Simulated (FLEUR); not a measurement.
# HoAg: which magnetic order is lowest

Wanted: the moments of HoAg and the energy of each order that was tried.

Program: FLEUR MaX-R8.1. Level of theory: PBE with U = 6.7 eV, J = 0.7 eV on Ho f; all-electron FLAPW, Dirac cores, scalar-relativistic bands. Results are calculated unless marked as measured.

This is a report of a sequence of runs, with most program output left out.

### Step 1. The starting structure

It takes space group Pm-3m (No. 221, cubic). Conventional cell: a = 3.600 Å, b = 3.600 Å, c = 3.600 Å, α = 90.00°, β = 90.00°, γ = 90.00°. Nearest to Ho lie 8 Ag at 3.12 Å. Nearest to Ag lie 8 Ho at 3.12 Å. Farther neighbours are not listed.

### Step 2. Order 1, typed as ferro +

The parallel start comes first: it shows whether parallel moments hold. A Hubbard U acts on the open shell, since semilocal functionals spread its electrons too much.

The file n_mmp_mat seeds the f occupations with whole cubic orbitals by Hund's first rule, so that the U acts from the first pass. inpgen writes inp.xml from crystal.txt; cutoffs, mixing, functional, smearing and local orbitals are then set in the file. The k list default-1 (kpts.xml, not shown) is a Γ-centred 6×6×6 mesh; where the ranks do not divide the number of points, some are split in two of half the weight.

Input file inp.xml:

```
<?xml version="1.0" encoding="UTF-8" standalone="no"?>
<fleurInput fleurInputVersion="0.39">
   <comment>
      HoAg
   </comment>
   <calculationSetup>
      <cutoffs Kmax="3.6" Gmax="10.8" GmaxXC="10.8" numbands="0"/>
      <scfLoop itmax="130" minDistance="0.0001" maxIterBroyd="15" imix="Anderson" alpha="0.05" precondParam="0.0" spinf="2.0" sdNocoIR="T"/>
      <coreElectrons ctail="T" frcor="F" kcrel="0" coretail_lmax="0"/>
      <xcFunctional name="pbe" relativisticCorrections="F"/>
      <magnetism jspins="2"/>
      <soc l_soc="F" theta="0.0" phi="0.0" spav="F"/>
      <expertModes spex="0" secvar="F"/>
      <geometryOptimization l_f="F" forcealpha="1.0" forcemix="BFGS" epsdisp="0.00001" epsforce="0.00001"/>
      <ldaU l_linMix="F" mixParam="0.05" spinf="1.0"/>
   </calculationSetup>
   <cell>
      <bzIntegration valenceElectrons="38.0" mode="hist" fermiSmearingEnergy="0.00183747">
         <kPointListSelection listName="default-1"/>
         <xi:include xmlns:xi="http://www.w3.org/2001/XInclude" href="kpts.xml"> </xi:include>
      </bzIntegration>
      <xi:include xmlns:xi="http://www.w3.org/2001/XInclude" href="sym.xml"> </xi:include>
      <bulkLattice scale="1.0">
         <bravaisMatrix>
            <row-1>    6.8030140485599997     0.0000000000000000     0.0000000000000000</row-1>
            <row-2>    0.0000000000000000     6.8030140485599997     0.0000000000000000</row-2>
            <row-3>    0.0000000000000000     0.0000000000000000     6.8030140485599997</row-3>
         </bravaisMatrix>
      </bulkLattice>
   </cell>
   <atomSpecies>
      <species name="Holmium (H4.001" element="Ho" atomicNumber="67">
         <mtSphere radius="2.8" gridPoints="925" logIncrement="0.014"/>
         <atomicCutoffs lmax="10" lnonsphr="8"/>
         <electronConfig flipSpins="F">
            <coreConfig>(1s1/2) (2s1/2) (2p1/2) (2p3/2) (3s1/2) (3p1/2) (3p3/2) (4s1/2) (3d3/2) (3d5/2) (4p1/2) (4p3/2) (4d3/2) (4d5/2)</coreConfig>
            <valenceConfig>(5s1/2) (5p1/2) (5p3/2) (6s1/2) (4f5/2) (4f7/2)</valenceConfig>
            <stateOccupation state="(4f5/2)" spinUp="3.0" spinDown="1.7142857142857"/>
            <stateOccupation state="(4f7/2)" spinUp="4.0" spinDown="2.2857142857143"/>
         </electronConfig>
         <energyParameters s="6" p="6" d="5" f="4"/>
         <ldaU l="3" U="6.7" J="0.7" l_amf="F"/>
         <lo type="SCLO" l="0" n="5" eDeriv="0"/>
         <lo type="SCLO" l="1" n="5" eDeriv="0"/>
      </species>
      <species name="Silver (Ag)" element="Ag" atomicNumber="47">
         <mtSphere radius="2.8" gridPoints="925" logIncrement="0.014"/>
         <atomicCutoffs lmax="10" lnonsphr="8"/>
         <electronConfig flipSpins="F">
            <coreConfig>(1s1/2) (2s1/2) (2p1/2) (2p3/2) (3s1/2) (3p1/2) (3p3/2) (4s1/2) (3d3/2) (3d5/2)</coreConfig>
            <valenceConfig>(4p1/2) (4p3/2) (5s1/2) (4d3/2) (4d5/2)</valenceConfig>
            <stateOccupation state="(5s1/2)" spinUp="0.500000" spinDown="0.500000"/>
         </electronConfig>
         <energyParameters s="5" p="5" d="4" f="4"/>
         <lo type="SCLO" l="1" n="4" eDeriv="0"/>
      </species>
   </atomSpecies>
   <atomGroups>
      <atomGroup species="Holmium (H4.001">
         <relPos label="                   1">1.000/2.000 1.000/2.000 1.000/2.000</relPos>
         <force calculate="T" relaxXYZ="TTT"/>
      </atomGroup>
      <atomGroup species="Silver (Ag)">
         <relPos label="                   2">.0000000000 .0000000000 .0000000000</relPos>
         <force calculate="T" relaxXYZ="TTT"/>
      </atomGroup>
   </atomGroups>
   <output dos="F" band="F" slice="F">
      <bandDOS minEnergy="-.5*Htr" maxEnergy="0.5*Htr" sigma="0.015" storeEVData="T"/>
      <plotting iplot="0" polar="F">
         <plot TwoD="T" vec1="  1.0  0.0  0.0" vec2="  0.0  1.0  0.0" vec3="  0.0  0.0  1.0" zero="  0.0  0.0  0.0" file="plot"/>
      </plotting>
      <moessbauerParams electricFieldGradient="F" isomerShift="F" coreHyperfine="F" valenceHyperfine="F"/>
   </output>
</fleurInput>
```

Input file crystal.txt:

```
HoAg
&input film=F cartesian=F /
3.60000000000  0.00000000000  0.00000000000
0.00000000000  3.60000000000  0.00000000000
0.00000000000  0.00000000000  3.60000000000
1.8897261246
1.0 1.0 1.0

2
67 0.50000000000  0.50000000000  0.50000000000 : 4.001
47 0.00000000000  0.00000000000  0.00000000000

&kpt div1=6 div2=6 div3=6 gamma=T /
```

Command:

```bash
$ OMP_NUM_THREADS=1 inpgen -f crystal.txt > inpgen.log  # inp.xml is then edited as shown
$ OMP_NUM_THREADS=1 mpirun -n 4 fleur_MPI > fleur.log
```

Wall time 16 s (4 MPI ranks of Arm Neoverse V2, shared host); peak memory 0.25 GiB.

This step gave:

- free energy: -488332.9435 eV
- program's band gap on this mesh (in a metal only a level spacing): 0 eV
- magnetization: 4.04 μB
- final state: ferromagnetic
- largest moment: 4.035 μB

After 26 cycles the largest moment stands at 4.04 μB.

### Step 3. Order 2, typed as antiferro q=(1/2,1/2,1/2) +-

Reversing part of the moments tests the sign of the couplings between them.

The cell is doubled to 4 atoms to hold this order. The mesh is halved along the doubled vector, so that both cells sample the same points. The k list default-1 (kpts.xml, not shown) is a Γ-centred 3×6×6 mesh.

Edit inp.xml of step 2 so:

```diff
@@ -17,3 +17,3 @@
    <cell>
-      <bzIntegration valenceElectrons="38.0" mode="hist" fermiSmearingEnergy="0.00183747">
+      <bzIntegration valenceElectrons="76.0" mode="hist" fermiSmearingEnergy="0.00183747">
          <kPointListSelection listName="default-1"/>
@@ -24,5 +24,5 @@
          <bravaisMatrix>
-            <row-1>    6.8030140485599997     0.0000000000000000     0.0000000000000000</row-1>
-            <row-2>    0.0000000000000000     6.8030140485599997     0.0000000000000000</row-2>
-            <row-3>    0.0000000000000000     0.0000000000000000     6.8030140485599997</row-3>
+            <row-1>   13.6060280971199994     0.0000000000000000     0.0000000000000000</row-1>
+            <row-2>    6.8030140485599997     6.8030140485599997     0.0000000000000000</row-2>
+            <row-3>    6.8030140485599997     0.0000000000000000     6.8030140485599997</row-3>
          </bravaisMatrix>
@@ -39,2 +39,16 @@
             <stateOccupation state="(4f7/2)" spinUp="4.0" spinDown="2.2857142857143"/>
+         </electronConfig>
+         <energyParameters s="6" p="6" d="5" f="4"/>
+         <ldaU l="3" U="6.7" J="0.7" l_amf="F"/>
+         <lo type="SCLO" l="0" n="5" eDeriv="0"/>
+         <lo type="SCLO" l="1" n="5" eDeriv="0"/>
+      </species>
+      <species name="Holmium (H-4.001" element="Ho" atomicNumber="67">
+         <mtSphere radius="2.8" gridPoints="925" logIncrement="0.014"/>
+         <atomicCutoffs lmax="10" lnonsphr="8"/>
+         <electronConfig flipSpins="F">
+            <coreConfig>(1s1/2) (2s1/2) (2p1/2) (2p3/2) (3s1/2) (3p1/2) (3p3/2) (4s1/2) (3d3/2) (3d5/2) (4p1/2) (4p3/2) (4d3/2) (4d5/2)</coreConfig>
+            <valenceConfig>(5s1/2) (5p1/2) (5p3/2) (6s1/2) (4f5/2) (4f7/2)</valenceConfig>
+            <stateOccupation state="(4f5/2)" spinUp="1.7142857142857" spinDown="3.0"/>
+            <stateOccupation state="(4f7/2)" spinUp="2.2857142857143" spinDown="4.0"/>
          </electronConfig>
@@ -62,4 +76,9 @@
       </atomGroup>
+      <atomGroup species="Holmium (H-4.001">
+         <relPos label="                   2">.0000000000 1.000/2.000 1.000/2.000</relPos>
+         <force calculate="T" relaxXYZ="TTT"/>
+      </atomGroup>
       <atomGroup species="Silver (Ag)">
-         <relPos label="                   2">.0000000000 .0000000000 .0000000000</relPos>
+         <relPos label="                   3">-1.000/4.000 .0000000000 .0000000000</relPos>
+         <relPos label="                   4">1.000/4.000 .0000000000 .0000000000</relPos>
          <force calculate="T" relaxXYZ="TTT"/>
```

Input file crystal.txt:

```
HoAg
&input film=F cartesian=F /
7.20000000000  0.00000000000  0.00000000000
3.60000000000  3.60000000000  0.00000000000
3.60000000000  0.00000000000  3.60000000000
1.8897261246
1.0 1.0 1.0

4
67 0.75000000000  0.50000000000  0.50000000000 : 4.001
67 0.25000000000  0.50000000000  0.50000000000 : -4.001
47 0.00000000000  0.00000000000  0.00000000000
47 0.50000000000  0.00000000000  0.00000000000

&kpt div1=3 div2=6 div3=6 gamma=T /
```

Wall time 54 s (4 MPI ranks); peak memory 0.37 GiB; 3.6 min of CPU time.

Spin moment in the muffin-tin sphere by atom:

```
atom  spin moment in the muffin-tin sphere (μB)
 Ho1                                       4.07
 Ho2                                      -4.07
 Ag3                                       0.00
 Ag4                                       0.00
```

Read from the output:

* free energy: -976665.8927 eV
* program's band gap on this mesh (in a metal only a level spacing): 0 eV
* magnetization: 0 μB
* final state: antiferromagnetic

It lies 2.80 meV a seeded atom under the first start, and its largest moment is 4.07 μB against 4.04 μB.

### Step 4. Run 3 (antiferro q=(0,1/2,1/2) +-)

Another pattern of signs weighs the neighbour shells otherwise.

This order needs a doubled cell of 4 atoms. The mesh is halved along the doubled vector, so that both cells sample the same points. The k list default-1 (kpts.xml, not shown) is a Γ-centred 6×3×6 mesh.

Edit inp.xml of step 3 so:

```diff
@@ -24,5 +24,5 @@
          <bravaisMatrix>
-            <row-1>   13.6060280971199994     0.0000000000000000     0.0000000000000000</row-1>
-            <row-2>    6.8030140485599997     6.8030140485599997     0.0000000000000000</row-2>
-            <row-3>    6.8030140485599997     0.0000000000000000     6.8030140485599997</row-3>
+            <row-1>    6.8030140485599997     0.0000000000000000     0.0000000000000000</row-1>
+            <row-2>    0.0000000000000000    13.6060280971199994     0.0000000000000000</row-2>
+            <row-3>    0.0000000000000000     6.8030140485599997     6.8030140485599997</row-3>
          </bravaisMatrix>
@@ -73,3 +73,3 @@
       <atomGroup species="Holmium (H4.001">
-         <relPos label="                   1">1.000/2.000 1.000/2.000 1.000/2.000</relPos>
+         <relPos label="                   1">1.000/2.000 .0000000000 1.000/2.000</relPos>
          <force calculate="T" relaxXYZ="TTT"/>
@@ -77,3 +77,3 @@
       <atomGroup species="Holmium (H-4.001">
-         <relPos label="                   2">.0000000000 1.000/2.000 1.000/2.000</relPos>
+         <relPos label="                   2">1.000/2.000 1.000/2.000 1.000/2.000</relPos>
          <force calculate="T" relaxXYZ="TTT"/>
@@ -81,4 +81,4 @@
       <atomGroup species="Silver (Ag)">
-         <relPos label="                   3">-1.000/4.000 .0000000000 .0000000000</relPos>
-         <relPos label="                   4">1.000/4.000 .0000000000 .0000000000</relPos>
+         <relPos label="                   3">.0000000000 .0000000000 .0000000000</relPos>
+         <relPos label="                   4">.0000000000 1.000/2.000 .0000000000</relPos>
          <force calculate="T" relaxXYZ="TTT"/>
```

Input file crystal.txt:

```
HoAg
&input film=F cartesian=F /
3.60000000000  0.00000000000  0.00000000000
0.00000000000  7.20000000000  0.00000000000
0.00000000000  3.60000000000  3.60000000000
1.8897261246
1.0 1.0 1.0

4
67 0.50000000000  0.00000000000  0.50000000000 : 4.001
67 0.50000000000  0.50000000000  0.50000000000 : -4.001
47 0.00000000000  0.00000000000  0.00000000000
47 0.00000000000  0.50000000000  0.00000000000

&kpt div1=6 div2=3 div3=6 gamma=T /
```

Elapsed: 81 s, on 4 MPI ranks; peak memory 0.42 GiB.

Spin moment in the muffin-tin sphere by atom:

```
atom  spin moment in the muffin-tin sphere (μB)
 Ho1                                       4.10
 Ho2                                      -4.10
 Ag3                                       0.00
 Ag4                                       0.00
```

Read from the output:

* free energy: -976665.9024 eV
* program's band gap on this mesh (in a metal only a level spacing): 5.40e-9 eV
* magnetization: 0 μB
* final state: antiferromagnetic

It lies 7.69 meV a seeded atom under the first start, and its largest moment is 4.10 μB against 4.04 μB.

### Step 5. The states side by side

Free energies are divided by the number of seeded atoms, so that cells of unlike size compare. Wavevectors q in the names are fractions of the primitive cell's reciprocal vectors.

Orders:

```
                       start        final state  typed order kept  energy over the lowest (meV a seeded atom)  largest sphere moment (μB)  net moment (μB a primitive cell)  mesh matched  CPU time (s)
                     ferro +      ferromagnetic               yes                                       7.694                       4.035                              4.04           yes         63.71
antiferro q=(1/2,1/2,1/2) +-  antiferromagnetic               yes                                       4.891                       4.066                                 0           yes         215.1
  antiferro q=(0,1/2,1/2) +-  antiferromagnetic               yes                                           0                       4.102                                 0           yes         321.6
```

### Step 6. Spin–orbit coupling, moments along [001]

Spin–orbit coupling ties the spins to the lattice and lets orbital moments form.

A new self-consistent run of the start antiferro q=(0,1/2,1/2) +-, with the moments along z. Here n_mmp_mat seeds f states of whole m by Hund's three rules.

Edit inp.xml of step 2 so:

```diff
@@ -6,3 +6,3 @@
    <calculationSetup>
-      <cutoffs Kmax="3.6" Gmax="10.8" GmaxXC="10.8" numbands="0"/>
+      <cutoffs Kmax="3.6" Gmax="10.8" GmaxXC="10.8" numbands="156"/>
       <scfLoop itmax="130" minDistance="0.0001" maxIterBroyd="15" imix="Anderson" alpha="0.05" precondParam="0.0" spinf="2.0" sdNocoIR="T"/>
@@ -11,3 +11,3 @@
       <magnetism jspins="2"/>
-      <soc l_soc="F" theta="0.0" phi="0.0" spav="F"/>
+      <soc l_soc="T" theta="0.0" phi="0.0" spav="F"/>
       <expertModes spex="0" secvar="F"/>
@@ -17,3 +17,3 @@
    <cell>
-      <bzIntegration valenceElectrons="38.0" mode="hist" fermiSmearingEnergy="0.00183747">
+      <bzIntegration valenceElectrons="76.0" mode="hist" fermiSmearingEnergy="0.00183747">
          <kPointListSelection listName="default-1"/>
@@ -25,4 +25,4 @@
             <row-1>    6.8030140485599997     0.0000000000000000     0.0000000000000000</row-1>
-            <row-2>    0.0000000000000000     6.8030140485599997     0.0000000000000000</row-2>
-            <row-3>    0.0000000000000000     0.0000000000000000     6.8030140485599997</row-3>
+            <row-2>    0.0000000000000000    13.6060280971199994     0.0000000000000000</row-2>
+            <row-3>    0.0000000000000000     6.8030140485599997     6.8030140485599997</row-3>
          </bravaisMatrix>
@@ -39,2 +39,16 @@
             <stateOccupation state="(4f7/2)" spinUp="4.0" spinDown="2.2857142857143"/>
+         </electronConfig>
+         <energyParameters s="6" p="6" d="5" f="4"/>
+         <ldaU l="3" U="6.7" J="0.7" l_amf="F"/>
+         <lo type="SCLO" l="0" n="5" eDeriv="0"/>
+         <lo type="SCLO" l="1" n="5" eDeriv="0"/>
+      </species>
+      <species name="Holmium (H-4.001" element="Ho" atomicNumber="67">
+         <mtSphere radius="2.8" gridPoints="925" logIncrement="0.014"/>
+         <atomicCutoffs lmax="10" lnonsphr="8"/>
+         <electronConfig flipSpins="F">
+            <coreConfig>(1s1/2) (2s1/2) (2p1/2) (2p3/2) (3s1/2) (3p1/2) (3p3/2) (4s1/2) (3d3/2) (3d5/2) (4p1/2) (4p3/2) (4d3/2) (4d5/2)</coreConfig>
+            <valenceConfig>(5s1/2) (5p1/2) (5p3/2) (6s1/2) (4f5/2) (4f7/2)</valenceConfig>
+            <stateOccupation state="(4f5/2)" spinUp="1.7142857142857" spinDown="3.0"/>
+            <stateOccupation state="(4f7/2)" spinUp="2.2857142857143" spinDown="4.0"/>
          </electronConfig>
@@ -59,3 +73,7 @@
       <atomGroup species="Holmium (H4.001">
-         <relPos label="                   1">1.000/2.000 1.000/2.000 1.000/2.000</relPos>
+         <relPos label="                   1">1.000/2.000 .0000000000 1.000/2.000</relPos>
+         <force calculate="T" relaxXYZ="TTT"/>
+      </atomGroup>
+      <atomGroup species="Holmium (H-4.001">
+         <relPos label="                   2">1.000/2.000 1.000/2.000 1.000/2.000</relPos>
          <force calculate="T" relaxXYZ="TTT"/>
@@ -63,3 +81,4 @@
       <atomGroup species="Silver (Ag)">
-         <relPos label="                   2">.0000000000 .0000000000 .0000000000</relPos>
+         <relPos label="                   3">.0000000000 .0000000000 .0000000000</relPos>
+         <relPos label="                   4">.0000000000 1.000/2.000 .0000000000</relPos>
          <force calculate="T" relaxXYZ="TTT"/>
```

Input file crystal.txt:

```
HoAg
&input film=F cartesian=F /
3.60000000000  0.00000000000  0.00000000000
0.00000000000  7.20000000000  0.00000000000
0.00000000000  3.60000000000  3.60000000000
1.8897261246
1.0 1.0 1.0

4
67 0.50000000000  0.00000000000  0.50000000000 : 4.001
67 0.50000000000  0.50000000000  0.50000000000 : -4.001
47 0.00000000000  0.00000000000  0.00000000000
47 0.00000000000  0.50000000000  0.00000000000

&soc 0.0000000 0.0000000 /
&kpt div1=6 div2=3 div3=6 gamma=T /
```

It took 24 min on 4 MPI ranks; peak memory 0.73 GiB.

The run was cut off at its time limit.

After 126 cycles the density distance stands at 9.7e-4 me/bohr³, still falling.

### Step 7. Results

```
lowest state found       : antiferromagnetic (typed antiferro q=(0,1/2,1/2) +-)
largest site spin moment : 4.10 μB
next finished state      : antiferromagnetic, 4.89 meV a seeded atom higher
```

The lowest state found is antiferromagnetic, reached from the start antiferro q=(0,1/2,1/2) +-, with moments up to 4.10 μB. The next finished state costs 4.9 meV a seeded atom. The self-consistent run with spin–orbit coupling gave no result. Only 3 starts were tried; other patterns of signs, canted and longer-period orders were not. Open f shells have many stationary orbital fillings, so the state need not be the lowest, and spin-only moments miss the orbital part.

[Logs and program files are shortened in this print: banners, set-up blocks, solver, clock and traceback lines can be left out without a mark of their own.]

[Logs are printed without paths, hosts, clocks, repeated set-up lines and the standing remarks that a program may print on its own settings, such as how far it seeks lower states.]

[Hosts, paths, dates, database ids (printed as entryN), source tags and the programs' standing remarks are cut or masked in the printed files.]

[Where a cell is said to come from a database of computed structures, the database is the Materials Project.]
